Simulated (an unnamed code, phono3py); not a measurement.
Records of electronic-structure calculations.

```
! title: Scattering channels in BAs (F-43m), one at a time
! method: DFT LDA, scalar-relativistic, plane waves, PAW; PAW set soft_1; phono3py on the unnamed code's force constants (and 1 further level or step)
! program: phono3py 4.10.0 and the unnamed code
! settings of one run: third order supercell 3×3×3, 6×6×6 supercell, pair cutoff 3.496 Å, dipole term on, q-mesh of the transport sums 23×23×23, isotopes natural, solver RTA, delta function tetrahedron
! cost: 19 runs, 21 min in all on 8 threads of Arm Neoverse V1, shared host (the runs of this entry)
! notes: The last step of the mesh series (21 to 27) moves κ at 300 K by -0.5 %, while the coarsest mesh gives 154 % of the densest value. A measured thermal conductivity near room temperature is 1160 W/m/K (arxiv:1910.02152); the calculated 2435 W/m/K differs by +110 %. The relaxed cell is 3 % smaller in volume than the database cell, which stiffens most phonons and usually raises κ; no run here tested that. Four-phonon, defect and boundary scattering, which are left out, would lower the calculated value; thermal expansion is left out too.
! κ at 300 K, RTA, natural isotopes, mesh 23×23×23: 1475 W/m/K
! κ at 300 K, RTA, pure, mesh 23×23×23: 1830 W/m/K
! κ at 300 K, LBTE, mesh 19×19×19: 2435 W/m/K
! κ at 300 K, with coherences, mesh 23×23×23: 1476 W/m/K
! κ at 300 K, no dipole term, mesh 23×23×23: 1477 W/m/K
CELL_PARAMETERS angstrom
0.00000 2.36583 2.36583
2.36583 0.00000 2.36583
2.36583 2.36583 0.00000
ATOMIC_POSITIONS crystal
B 0.00000 0.00000 0.00000
As 0.25000 0.25000 0.25000
```

[Logs are printed without paths, hosts, clocks, repeated set-up lines and the standing remarks that a program may print on its own settings, such as how far it seeks lower states.]

[Hosts, paths, dates, database ids (printed as entryN), source tags and the programs' standing remarks are cut or masked in the printed files.]

[A step with changed settings may run another functional than the one named; its input shows which.]
